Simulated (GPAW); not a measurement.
# A GW chain in GPAW: Rb2Te (Fm-3m)

Aim: the G0W0 gap of Rb2Te (Fm-3m) on LDA, step by step.

Main program and level: GPAW 26.7.0; LDA and many-body steps on it, plane waves.

### 1. The structure

The structure is cubic, space group Fm-3m (No. 225). The conventional cell has a = 8.562 Å, b = 8.562 Å, c = 8.562 Å, α = 90.00°, β = 90.00°, γ = 90.00°. Nearest to Rb lie 4 Te at 3.71 Å. Te has 8 Rb at 3.71 Å nearest. Farther neighbours and most contacts between anions are not listed.

The cell and positions are those that the Materials Project relaxed with its own functionals (PBE, PBE+U or r2SCAN), kept fixed. Spin-orbit coupling is left out unless a step names it.

### 2. Ground state

This step: GPAW 26.7.0; DFT, LDA, plane waves, PAW.

The ground-state density comes first.

run.py reads:

```python
import json
import numpy as np
from gpaw.mpi import world
from ase import Atoms
from gpaw import GPAW, PW, FermiDirac

atoms = Atoms(['Rb', 'Rb', 'Te'],
    cell=[[0.0000000000, 4.2811044290, 4.2811044290],
      [4.2811044290, 0.0000000000, 4.2811044290],
      [4.2811044290, 4.2811044290, 0.0000000000]],
    scaled_positions=[[0.2500000000, 0.2500000000, 0.2500000000],
      [0.7500000000, 0.7500000000, 0.7500000000],
      [0.0000000000, 0.0000000000, 0.0000000000]],
    pbc=(True, True, True))
calc = GPAW(mode=PW(450),
    xc='LDA',
    kpts={'size': (6, 6, 6), 'gamma': True},
    occupations=FermiDirac(0.001),
    nbands=-7,
    convergence={'density': 1e-6, 'bands': -3},
    maxiter=100,
    txt='gs.txt')
atoms.calc = calc
res = {'energy': atoms.get_potential_energy()}
kpts = calc.get_ibz_k_points()
res['kpts'] = kpts
res['eigenvalues'] = [calc.get_eigenvalues(kpt=k) for k in range(len(kpts))]
res['n_electrons'] = calc.get_number_of_electrons()
calc.write('gs.gpw')

if world.rank == 0:
    with open('result.json', 'w') as f:
        json.dump(res, f, default=lambda x: x.tolist())
```

On the command line:

```console
$ mpirun -n 4 gpaw python run.py
```

Numbers of over 12 decimals in the logs are rounded to 6 here.

Log:

```text
__  _  _
 | _ |_)|_||  |
 |__||  | ||/\| - 26.7.0

Input parameters:
  mode=PW(ecut=450.000000),
  convergence={'density': 1e-06, 'bands': -3},
  kpts=MonkhorstPack(size=(6, 6, 6), gamma=True),
  maxiter=100,
  nbands=-7,
  occupations=Occupations(name='fermi-dirac', width=0.001, fixmagmom=False),
  xc=XC(name='LDA')
  [... matrices ...]
Diagonalizing LCAO Hamiltonian
Converting LCAO to pw mode

                           Rb

              Rb

       Te

Atoms  # Å, Bohr magnetons
|   | symbol |        x |        y |        z |    initial magnetic moments |
| 0 |     Rb | 2.140552 | 2.140552 | 2.140552 | ( 0.0000,  0.0000,  0.0000) |
| 1 |     Rb | 6.421657 | 6.421657 | 6.421657 | ( 0.0000,  0.0000,  0.0000) |
| 2 |     Te | 0.000000 | 0.000000 | 0.000000 | ( 0.0000,  0.0000,  0.0000) |

Unit cell  # Å
| periodic |        x |        y |        z |  lengths |    angles |
|      yes | 0.000000 | 4.281104 | 4.281104 | 6.054396 | 60.000000 |
|      yes | 4.281104 | 0.000000 | 4.281104 | 6.054396 | 60.000000 |
|      yes | 4.281104 | 4.281104 | 0.000000 | 6.054396 | 60.000000 |

Number of symmetries: 48
Symmetry operations  # r_c * U_cc + t_c -> r_c
|    | kind |            matrix            |
|  0 |  σ   |  1, 0, 0,  1, 0,-1,  1,-1, 0 |
|  1 |  C2  |  1, 0, 0,  1,-1, 0,  1, 0,-1 |
|  2 |  E   |  1, 0, 0,  0, 1, 0,  0, 0, 1 |
|  3 |  σ   |  1, 0, 0,  0, 0, 1,  0, 1, 0 |
|  4 |  C4  |  1, 0,-1,  1, 0, 0,  1,-1, 0 |
|  5 |  S6  |  1, 0,-1,  1,-1, 0,  1, 0, 0 |
|  6 |  σ   |  1, 0,-1,  0, 1,-1,  0, 0,-1 |
|  7 |  C3  |  1, 0,-1,  0, 0,-1,  0, 1,-1 |
|  8 |  S6  |  1,-1, 0,  1, 0, 0,  1, 0,-1 |
|  9 |  C4  |  1,-1, 0,  1, 0,-1,  1, 0, 0 |
| 10 |  C3  |  1,-1, 0,  0,-1, 1,  0,-1, 0 |
| 11 |  σ   |  1,-1, 0,  0,-1, 0,  0,-1, 1 |
| 12 |  σ   |  0, 1, 0,  1, 0, 0,  0, 0, 1 |
| 13 |  C4  |  0, 1, 0,  0, 1,-1, -1, 1, 0 |
| 14 |  C3  |  0, 1, 0,  0, 0, 1,  1, 0, 0 |
| 15 |  S6  |  0, 1, 0, -1, 1, 0,  0, 1,-1 |
| 16 |  C2  |  0, 1,-1,  1, 0,-1,  0, 0,-1 |
| 17 |  σ   |  0, 1,-1,  0, 1, 0, -1, 1, 0 |
| 18 |  S4  |  0, 1,-1,  0, 0,-1,  1, 0,-1 |
| 19 |  C4  |  0, 1,-1, -1, 1, 0,  0, 1, 0 |
| 20 |  C3  |  0, 0, 1,  1, 0, 0,  0, 1, 0 |
| 21 |  σ   |  0, 0, 1,  0, 1, 0,  1, 0, 0 |
| 22 |  S6  |  0, 0, 1,  0,-1, 1, -1, 0, 1 |
| 23 |  C4  |  0, 0, 1, -1, 0, 1,  0,-1, 1 |
| 24 |  S4  |  0, 0,-1,  1, 0,-1,  0, 1,-1 |
| 25 |  C3  |  0, 0,-1,  0, 1,-1,  1, 0,-1 |
| 26 |  C2  |  0, 0,-1,  0,-1, 0, -1, 0, 0 |
| 27 |  S6  |  0, 0,-1, -1, 0, 0,  0,-1, 0 |
| 28 |  S4  |  0,-1, 1,  1,-1, 0,  0,-1, 0 |
| 29 |  C4  |  0,-1, 1,  0, 0, 1, -1, 0, 1 |
| 30 |  C2  |  0,-1, 1,  0,-1, 0,  1,-1, 0 |
| 31 |  σ   |  0,-1, 1, -1, 0, 1,  0, 0, 1 |
| 32 |  C3  |  0,-1, 0,  1,-1, 0,  0,-1, 1 |
| 33 |  S6  |  0,-1, 0,  0, 0,-1, -1, 0, 0 |
| 34 |  S4  |  0,-1, 0,  0,-1, 1,  1,-1, 0 |
| 35 |  C2  |  0,-1, 0, -1, 0, 0,  0, 0,-1 |
| 36 |  C2  | -1, 1, 0,  0, 1, 0,  0, 1,-1 |
| 37 |  S6  | -1, 1, 0,  0, 1,-1,  0, 1, 0 |
| 38 |  S4  | -1, 1, 0, -1, 0, 1, -1, 0, 0 |
| 39 |  C3  | -1, 1, 0, -1, 0, 0, -1, 0, 1 |
| 40 |  S6  | -1, 0, 1,  0, 0, 1,  0,-1, 1 |
| 41 |  C2  | -1, 0, 1,  0,-1, 1,  0, 0, 1 |
| 42 |  C3  | -1, 0, 1, -1, 1, 0, -1, 0, 0 |
| 43 |  S4  | -1, 0, 1, -1, 0, 0, -1, 1, 0 |
| 44 |  C2  | -1, 0, 0,  0, 0,-1,  0,-1, 0 |
| 45 |  i   | -1, 0, 0,  0,-1, 0,  0, 0,-1 |
| 46 |  σ   | -1, 0, 0, -1, 1, 0, -1, 0, 1 |
| 47 |  C2  | -1, 0, 0, -1, 0, 1, -1, 1, 0 |

BZ-sampling:
  Number of BZ points: 216
  Number of IBZ points: 16

  Monkhorst-Pack size: [6, 6, 6]
  Monkhorst-Pack shift: [0.083333, 0.083333, 0.083333]

K-points  # in reciprocal-cell coordinates
|     |                                coordinates |     weight |
|   0 | (  0.00000000,   0.00000000,   0.00000000) | 0.00462963 |
|   1 | (  0.16666667,   0.16666667,   0.00000000) | 0.02777778 |
|   2 | (  0.16666667,   0.16666667,   0.16666667) | 0.03703704 |
|   3 | (  0.33333333,   0.16666667,   0.16666667) | 0.05555556 |
|   4 | (  0.33333333,   0.33333333,  -0.33333333) | 0.05555556 |
|   5 | (  0.33333333,   0.33333333,   0.00000000) | 0.02777778 |
|   6 | (  0.33333333,   0.33333333,   0.16666667) | 0.11111111 |
|   7 | (  0.33333333,   0.33333333,   0.33333333) | 0.03703704 |
|   8 | (  0.50000000,   0.33333333,  -0.33333333) | 0.11111111 |
|   9 | (  0.50000000,   0.33333333,  -0.16666667) | 0.05555556 |
| ... |                                            |            |
|  15 | (  0.50000000,   0.50000000,   0.50000000) | 0.01851852 |

Plane wave coefficients: 3479
Cutoff: 450.000000 eV

Spin-components: 1 (collinear spins)
Bands:           19
Projectors:      15
Spin-degeneracy: 2
Datatype:        complex128

  Storage: CPU
  Wave functions: 16_921_856 bytes (4_230_464 per core)
  Projectors: 19_593_728 bytes (4_898_432 per core)
  [... matrices ...]
Parallelization:
  kpt:    4
  domain: 1
  band:   1

Density:
  Valence electrons: 24.0
  Components: 1
  Grid points: [30 30 30]
  Charge: 0.0  # |e|

Potential:
  Grid points: [30 30 30]

species:
  Rb:
    name:    Rubidium
    Z:       37.0
    valence: 9
    core:    28
    charge:  0.0  # [|e|]
    compensation charges:
      type: gauss
      rc: 0.38  # [Å]
      lmax: 2
    cutoffs:
      filter: 2.43  # [Å]
      core: 1.99  # [Å]
    projectors
    | kind |    occ | energy [eV] | rcut [Å] |
    |   4s |  2.000 |     -31.956 |    1.376 |
    |   5s |  1.000 |      -2.362 |    1.376 |
    |   4p |  6.000 |     -16.035 |    1.270 |
    |    p |        |      11.177 |    1.270 |
    |    d |        |       0.000 |    1.217 |

    Using partial waves for Rb as LCAO basis

  Te:
    name:    Tellurium
    Z:       52.0
    valence: 6
    core:    46
    charge:  0.0  # [|e|]
    compensation charges:
      type: gauss
      rc: 0.36  # [Å]
      lmax: 2
    cutoffs:
      filter: 2.09  # [Å]
      core: 3.17  # [Å]
    projectors
    | kind |    occ | energy [eV] | rcut [Å] |
    |   5s |  2.000 |     -15.337 |    1.180 |
    |   5p |  4.000 |      -6.113 |    1.196 |
    |    s |        |      11.875 |    1.180 |
    |    p |        |      21.098 |    1.196 |
    |    d |        |       0.000 |    1.238 |

    Using partial waves for Te as LCAO basis

Reference energy: -346651.009564  # eV

eigensolver:
  PPCG
  Converge bands: -3
  niter=2

density mixing:
  MSR1-Mixer
  Pratt-step length: 0.05
  Maximum mixing coefficient: 0.75
  Old densities: 10
  SVD Regularization: 0.005
  Good broyden scale: 1.0
  Trust region scale: 1.0
  Backstep threshold: 4.0
  History deletion threshold: 6.0
  Fourier metric: weight=20.0, sigma=0.015

occupation numbers:
  Fermi-Dirac:
    width: 0.0010  # eV

poisson solver:
  ecut: 3600.000000  # eV

xc functional:
  name: None

Initialization done in: 1.678 s

convergence criteria:
- Maximum integral of absolute [dens]ity change: 1e-06 electrons / valence electron
- Maximum [total energy] change in last 3 cyles: 0.0005 eV / valence electron
- Maximum integral of absolute [eigenst]ate change: 4e-08 eV^2 / valence electron
maximum number of iterations: 100

SCF iterations
|iter     |     time |      energy | eigst |  dens |
|iter:   1|  |   -9.678068 | +1.44 |       |
|iter:   2|  |   -9.527492 | -0.02 | -1.10 |
|iter:   3|  |   -8.947382 | -0.67 | -1.14 |
|iter:   4|  |   -8.937448 | -1.86 | -1.63 |
|iter:   5|  |   -8.936364c| -1.80 | -2.01 |
|iter:   6|  |   -8.936392c| -1.87 | -2.79 |
|iter:   7|  |   -8.936397c| -3.06 | -3.38 |
|iter:   8|  |   -8.936398c| -3.98 | -4.11 |
|iter:   9|  |   -8.936398c| -4.81 | -5.12 |
|iter:  10|  |   -8.936398c| -5.55 | -5.54 |
|iter:  11|  |   -8.936398c| -6.65 | -6.41c|
|iter:  12|  |   -8.936398c| -7.41c| -7.14c|

Converged in 12 steps
SCF loop duration: 9.934 s (0.828 s/step)
Energy contributions relative to reference atoms: (reference = -346651.009564)
  [... matrices ...]
Energy contributions:
  Kinetic:           9.574763
  Coulomb:          -8.975972
  Zero:              0.117459
  External:          0.000000
  Xc:               -9.652649
  Entropy:          -0.000000
  Spinorbit:         0.000000
  ----------------------------
  Free energy:      -8.936398
  Extrapolated:     -8.936398

dipole moment: (-36.672976, -36.672976, -36.672976)  # |e|*Ang

Fermi level: 1.380
Eigenvalues  # (at kpt = [0.000, 0.000, 0.000])
| band index |      eig [eV] | occ [0-2] |
|          0 |       -25.416 |     2.000 |
|        ... |               |           |
|          4 |        -9.622 |     2.000 |
|          5 |        -9.439 |     2.000 |
|          6 |        -9.439 |     2.000 |
|          7 |        -9.439 |     2.000 |
|          8 |        -7.664 |     2.000 |
|          9 |         0.752 |     2.000 |
|         10 |         0.752 |     2.000 |
|         11 |         0.752 |     2.000 |
|         12 |         2.609 |     0.000 |
|         13 |         5.209 |     0.000 |
|         14 |         5.209 |     0.000 |
|         15 |         7.162 |     0.000 |
|         16 |         7.162 |     0.000 |
|         17 |         7.162 |     0.000 |
|         18 |         7.467 |     0.000 |

Gap: 1.654 eV
Transition (v -> c):
  (s=0, k=12, n=11, [0.50, 0.50, 0.00]) -> (s=0, k=0, n=12, [0.00, 0.00, 0.00])
Direct/indirect transitions are different
Direct gap: 1.857 eV
Transition at: (s=0, k=0, n=11, [0.00, 0.00, 0.00])
# Writing to gs.gpw (mode='')
  [... matrices ...]
```

The job ended after 14 s (4 MPI ranks of Arm Neoverse N1, shared host; peak memory 0.71 GiB; 56 s of CPU time).

Numbers from this step:

```yaml
total_energy: -8.936 eV
gap: 1.654 eV
k_of_the_valence_top: 0.5, 0.5, 0
k_of_the_conduction_bottom: 0, 0, 0
least_direct_gap: 1.857 eV
```

The gap is indirect, with the least direct gap 0.20 eV higher.

### 3. Empty states on the mesh, 2×2×2 mesh, 196 bands

The sums over transitions need many empty states on a uniform mesh; this step solves for them.

run.py reads:

```python
import json
import numpy as np
from gpaw.mpi import world
from gpaw import GPAW

calc = GPAW('gs.gpw').fixed_density(kpts={'size': (2, 2, 2), 'gamma': True},
    nbands=228,
    convergence={'bands': 196},
    txt='nscf.txt')
calc.write('full.gpw', mode='all')
res = {}
kpts = calc.get_ibz_k_points()
res['kpts'] = kpts
res['eigenvalues'] = [calc.get_eigenvalues(kpt=k) for k in range(len(kpts))]
res['n_electrons'] = calc.get_number_of_electrons()

if world.rank == 0:
    with open('result.json', 'w') as f:
        json.dump(res, f, default=lambda x: x.tolist())
```

On the command line:

```console
$ mpirun -n 4 gpaw python run.py
```

Log:

```text
Diagonalizing LCAO Hamiltonian
Converting LCAO to pw mode
convergence criteria:
- Maximum integral of absolute [eigenst]ate change: 4e-08 eV^2 / valence electron
maximum number of iterations: 100

SCF iterations
|iter     |     time |      energy | eigst |  dens |
|iter:   1|  |             | +4.35 |       |
|iter:   2|  |             | +3.15 |       |
|iter:   3|  |             | +2.03 |       |
[...]
|iter:  14|  |             | -6.63 |       |
|iter:  15|  |             | -7.27 |       |
|iter:  16|  |             | -7.49c|       |
SCF steps: 16
  __  _  _
 | _ |_)|_||  |
 |__||  | ||/\| - 26.7.0

Input parameters:
  mode=PW(ecut=450.000000),
  convergence={'bands': 196},
  gpts=array([30, 30, 30]),
  kpts=MonkhorstPack(size=(2, 2, 2), gamma=True),
  maxiter=100,
  nbands=228,
  occupations=Occupations(name='fermi-dirac', width=0.001, fixmagmom=False),
  parallel={},
  xc=XC(name='LDA')
# Writing to full.gpw (mode='all')
  [... matrices ...]

timing:  # [seconds]
  Total: 0.100  # ━━━━━━━━━━━━━━━━━━━━━━━━━━━━━━━━━━━━━━━━━━━━━━━━━━━━━━━━━━━
```

Elapsed: 47 s, on 4 MPI ranks; peak memory 0.73 GiB.

This step gave:

* gap: 1.654 eV
* k of the valence top: 0.5, 0.5, 0
* k of the conduction bottom: 0, 0, 0
* least direct gap: 1.857 eV
* k points computed: 3
* lowest point of the top converged band, above the valence top: 59.2359 eV

On this mesh the gap is 1.654 eV.

### 4. Screening and self-energy, 2×2×2 mesh, 186 bands, screening to 65 eV

G0W0 replaces the xc potential by the self-energy, built once from these orbitals. Only a window of levels is corrected, while the sums run over the empty bands that the input names.

This step: G0W0 on LDA, plane waves, PAW.

run.py reads:

```python
import json
import numpy as np
from gpaw.mpi import world
from gpaw.response.g0w0 import G0W0

gw = G0W0('full.gpw',
    filename='gw',
    kpts=[0, 1],
    bands=(10, 14),
    ecut=65,
    nbands=186,
    integrate_gamma='WS',
    ppa=True)
gw.calculate()
res = {mode: {k: v for k, v in r.items() if k != 'sigma_eskwn'}
       for mode, r in gw.all_results.items()}

if world.rank == 0:
    with open('result.json', 'w') as f:
        json.dump(res, f, default=lambda x: x.tolist())
```

On the command line:

```console
$ mpirun -n 4 gpaw python run.py
```

Log:

```text
Using integrator: PointIntegrator
FrequencyGridDescriptor(from 0.000+0.000j to 0.000+27.211j eV, 2 points)
Nonperiodic BCs:  [False False False]
Using integrator: PointIntegrator
FrequencyGridDescriptor(from 0.000+0.000j to 0.000+27.211j eV, 2 points)
Nonperiodic BCs:  [False False False]
  ___  _ _ _
 |   || | | |
 | | || | | |
 |__ ||_____|
 |___|

BZ k-points: Symmetries present (total): 48

  [... matrices ...]
8 k-points: 2 x 2 x 2 Monkhorst-Pack grid + [1/4,1/4,1/4]
3 k-points in the irreducible part of the Brillouin zone
       k-points in crystal coordinates                weights
   0:     0.00000000    0.00000000    0.00000000          1/8
   1:     0.50000000    0.50000000    0.00000000          3/8
   2:     0.50000000    0.50000000    0.50000000          4/8

Distributing spins, k-points and bands (1 x 2 x 4) over 4 processes
Number of blocks: 1

Quasi particle states:
k-points (IBZ indices): [0, 1]
Band range: (10, 14)
  [... matrices ...]
Computational parameters:
Plane wave cut-off: 65 eV
Number of bands: 186
Coulomb cutoff: None
Broadening: 0.1 eV

fxc modes: GW
Kernel: RPA
Using Godby-Needs plasmon-pole approximation:
  Fitting energy: i*E0, E0 = 1.000 Hartree
Summing all q:

Calculating screened Coulomb potential
No Coulomb truncation
FrequencyGridDescriptor(from 0.000+0.000j to 0.000+27.211j eV, 2 points)
Removing empty qpoint cache files...

Calculating chi0 body with:
    Ground state adapter containing:
    Number of spins: 1
    Number of kpoints: 8
    Number of irreducible kpoints: 3
    Number of completely occupied states: 12
    Number of partially occupied states: 12
    Occupied states memory: 4.94384765625 M / cpu

    Linear response parametrization:
    q_c: [0.0, 0.0, 0.0]
    Number of frequency points: 2
    Planewave cutoff: 65.0
    Number of bands: 186
    Number of planewaves: 169
    Broadening (eta): 1e-06
    comm.size: 4
    kncomm.size: 4
    blockcomm.size: 1

    Memory estimate of potentially large arrays:
        chi0_wGG: 0.871613 M / cpu
Integrating chi0 body.

Symmetries of q_c:
    Direct symmetries (Uq -> q): 48
    Indirect symmetries (TUq -> q): 0
In total 48 allowed symmetries.

  [... matrices ...]
3 groups of equivalent kpoints. 62.5% reduction.

Integral kind: response function
Integrating chi0 head and wings.

Symmetries of q_c:
    Direct symmetries (Uq -> q): 48
    Indirect symmetries (TUq -> q): 0
In total 48 allowed symmetries.

  [... matrices ...]
3 groups of equivalent kpoints. 62.5% reduction.

Integral kind: response function wings

Calculating chi0 body with:
    Ground state adapter containing:
    Number of spins: 1
    Number of kpoints: 8
    Number of irreducible kpoints: 3
    Number of completely occupied states: 12
    Number of partially occupied states: 12
    Occupied states memory: 4.94384765625 M / cpu

    Linear response parametrization:
[... the further q-points ...]

Results:
f:      Occupation numbers
eps:     KS-eigenvalues [eV]
vxc:     KS vxc [eV]
exx:     Exact exchange [eV]
sigma:   Self-energies [eV]
dsigma:  Self-energy derivatives
Z:       Renormalization factors
qp:      QP-energies [eV]

k-point 0 (0): (0.000, 0.000, 0.000)                GW
band       f     eps     vxc     exx   sigma  dsigma       Z      qp
                                                                   GW
  10   1.000   0.752 -11.876 -14.229   1.327  -0.256   0.796  -0.065
  11   1.000   0.752 -11.876 -14.229   1.327  -0.256   0.796  -0.065
  12   0.000   2.609  -7.274  -3.640  -2.891  -0.197   0.835   3.229
  13   0.000   5.209  -7.958  -3.565  -3.235  -0.210   0.826   6.166

k-point 1 (1): (0.500, 0.500, 0.000)                GW
band       f     eps     vxc     exx   sigma  dsigma       Z      qp
                                                                   GW
  10   1.000   0.955 -12.522 -14.880   1.360  -0.258   0.795   0.162
  11   1.000   0.955 -12.522 -14.880   1.360  -0.258   0.795   0.162
  12   0.000   3.801  -6.010  -2.586  -2.856  -0.194   0.838   4.277
  13   0.000   4.727  -8.097  -3.811  -3.237  -0.209   0.827   5.595
```

Elapsed: 25 s, on 4 MPI ranks; peak memory 1.4 GiB.

This step gave:

```yaml
g0w0_gap_on_the_points_computed: 3.068 eV
least_direct_g0w0_gap_on_the_computed_points: 3.295 eV
z_at_the_valence_top: 0.7948
z_at_the_conduction_bottom: 0.8354
starting_gap_on_the_mesh: 1.654 eV
k_of_the_valence_top: 0.5, 0.5, 0
k_of_the_conduction_bottom: 0, 0, 0
```

The gap on the mesh goes from 1.65 eV to 3.07 eV, a correction of +1.41 eV.

Limits: finite bands, cutoff and mesh; no spin-orbit coupling; coarse k mesh. v1 is the top filled band, c1 the lowest empty one. The levels before and after the correction (eV, zero at the valence-band top of each column):

```
           conduction bottom  valence top
Kohn-Sham               1.65         0.00
     G0W0               3.07         0.00
```

```
                       level  energy (eV)
Kohn-Sham            Γ v2-v1       -0.203
Kohn-Sham               Γ c1        1.654
Kohn-Sham               Γ c2        4.254
Kohn-Sham  (0.5 0.5 0) v2-v1        0.000
Kohn-Sham     (0.5 0.5 0) c1        2.846
Kohn-Sham     (0.5 0.5 0) c2        3.772
     G0W0            Γ v2-v1       -0.227
     G0W0               Γ c1        3.068
     G0W0               Γ c2        6.004
     G0W0  (0.5 0.5 0) v2-v1        0.000
     G0W0     (0.5 0.5 0) c1        4.115
     G0W0     (0.5 0.5 0) c2        5.433
```

### 5. Where the time went

Times are wall times on 4 MPI ranks of Arm Neoverse N1, shared host, good to a factor of about two.

```
                     step  time  share  memory (GiB)
             ground state  14 s   16 %          0.71
 empty states on the mesh  47 s   55 %          0.73
screening and self-energy  25 s   29 %           1.4
```

### 6. What came out

| Quantity | Value |
| --- | --- |
| LDA gap | 1.65 eV, indirect |
| G0W0 gap on the mesh | 3.07 eV |
| GW settings | 2×2×2 mesh, 186 bands, screening to 65 eV, Godby-Needs plasmon pole |
| known limits | not at the basis limit; no spin-orbit coupling; coarse k mesh |

**Reading.** G0W0 moves the gap on the mesh from 1.65 eV to 3.07 eV (+1.41 eV), with Z of 0.79 and 0.84 at the edges. Only 2 of the mesh's irreducible points were corrected, so a valley elsewhere could overtake. The dearest step here is «empty states on the mesh». Bands and cutoff are finite, so the gap is not at the basis limit. The miss can reach some tenths of an eV and take either sign; the mesh is an error of its own. These stock PAW sets were not made for GW; the filled d or f shell of Te lies in the frozen core, which bears on start and correction. In the G0W0 run levels were corrected at 2 k points alone, so a gap called «on the mesh» is the least over those, and an edge elsewhere would be missed. The 2×2×2 mesh is coarse for this cell, which bears on the long-range parts of exchange and screening. The many-body steps are scalar-relativistic: spin-orbit coupling is not in them.

[Paths, hosts, dates, memory and timing lines, banners, echoed tables and standing remarks are left out of the program output.]

[Logs are printed without paths, hosts, clocks, repeated set-up lines and the standing remarks that a program may print on its own settings, such as how far it seeks lower states.]

[Runs of the session that timed out or met a known fault of the program may be left out.]

[Hosts, paths, dates, database ids (printed as entryN), source tags and the programs' standing remarks are cut or masked in the printed files.]
